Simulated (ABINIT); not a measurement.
Two runs on InP (F-43m).

The database entry behind the starting cell differs from later determinations by our own check (0.1 to 0.3 % short, probably kX units), so it need not match the best structure at ambient conditions.

```
In P
1.0
     0.00000    2.93050    2.93050
     2.93050    0.00000    2.93050
     2.93050    2.93050    0.00000
In P
1 1
Direct
  0.00000 0.00000 0.00000
  0.25000 0.25000 0.25000
```

The cell and positions come from the Crystallography Open Database and are kept as given unless a step says otherwise.

The first (ABINIT, G0W0 on PBE, norm-conserving files, 4×4×4 mesh, 42 bands, screening to 106.1 eV, Godby-Needs plasmon pole) moved the gap on the mesh from 0.71 eV to 1.02 eV.

What gap does the second give (ABINIT, evGW0 on PBE, norm-conserving files, 4×4×4 mesh, 42 bands, screening to 106.1 eV, Godby-Needs plasmon pole, carried to self-consistency)?

1.07 eV, that is +0.05 eV from the first. Updating the levels in G widens the gap a little.

The 4×4×4 mesh is coarse for this cell, which bears on the long-range parts of exchange and screening.

The norm-conserving file of at least one element keeps a d shell over frozen s and p shells of the same row. Exchange with those shells is missing from the self-energy, an error of 0.3 to 0.9 eV in cases checked, whose sign depends on which edge lies on those atoms.

Measured cost of this study's runs, whether or not they are used above (ABINIT, PBE, InP, 2 atoms, cutoff 31 Ha), all on 4 MPI ranks of Arm Neoverse V2, shared host:

| run | k-mesh | bands | screening cutoff | frequencies | runs | wall time |
| --- | --- | --- | --- | --- | --- | --- |
| SCF | 6×6×6 | – | – | – | 1 | 6.9 s |
| states at fixed density | 4×4×4 | 46 | – | – | 1 | 8.4 s |
| screening | 4×4×4 | 42 | 3.9 Ha | plasmon pole | 1 | 6.1 s |
| G0W0 self-energy | 4×4×4 | 42 | 3.9 Ha | plasmon pole | 1 | 2.7 s |
| evGW0 self-energy, one cycle | 4×4×4 | 42 | 3.9 Ha | plasmon pole | 3 | 34 to 35 s each |

Each time is that of one step. Some steps read the files of earlier runs, which need not all be listed here.

[Paths, hosts, dates, memory and timing lines, banners, echoed tables and standing remarks are left out of the program output.]

[Logs are printed without paths, hosts, clocks, repeated set-up lines and the standing remarks that a program may print on its own settings, such as how far it seeks lower states.]

[Runs of the session that timed out or met a known fault of the program may be left out.]

[Hosts, paths, dates, database ids (printed as entryN), source tags and the programs' standing remarks are cut or masked in the printed files.]

[G0W0 gaps are taken among the corrected bands and points alone; a level outside them can change the order at an edge.]

[Where the unnamed code stands beside ABINIT at settings called matched, ABINIT's density can come from a denser mesh and the files from another edition; pairs whose starting gaps differed by over 0.03 eV were left out, so agreement reads better than it is.]
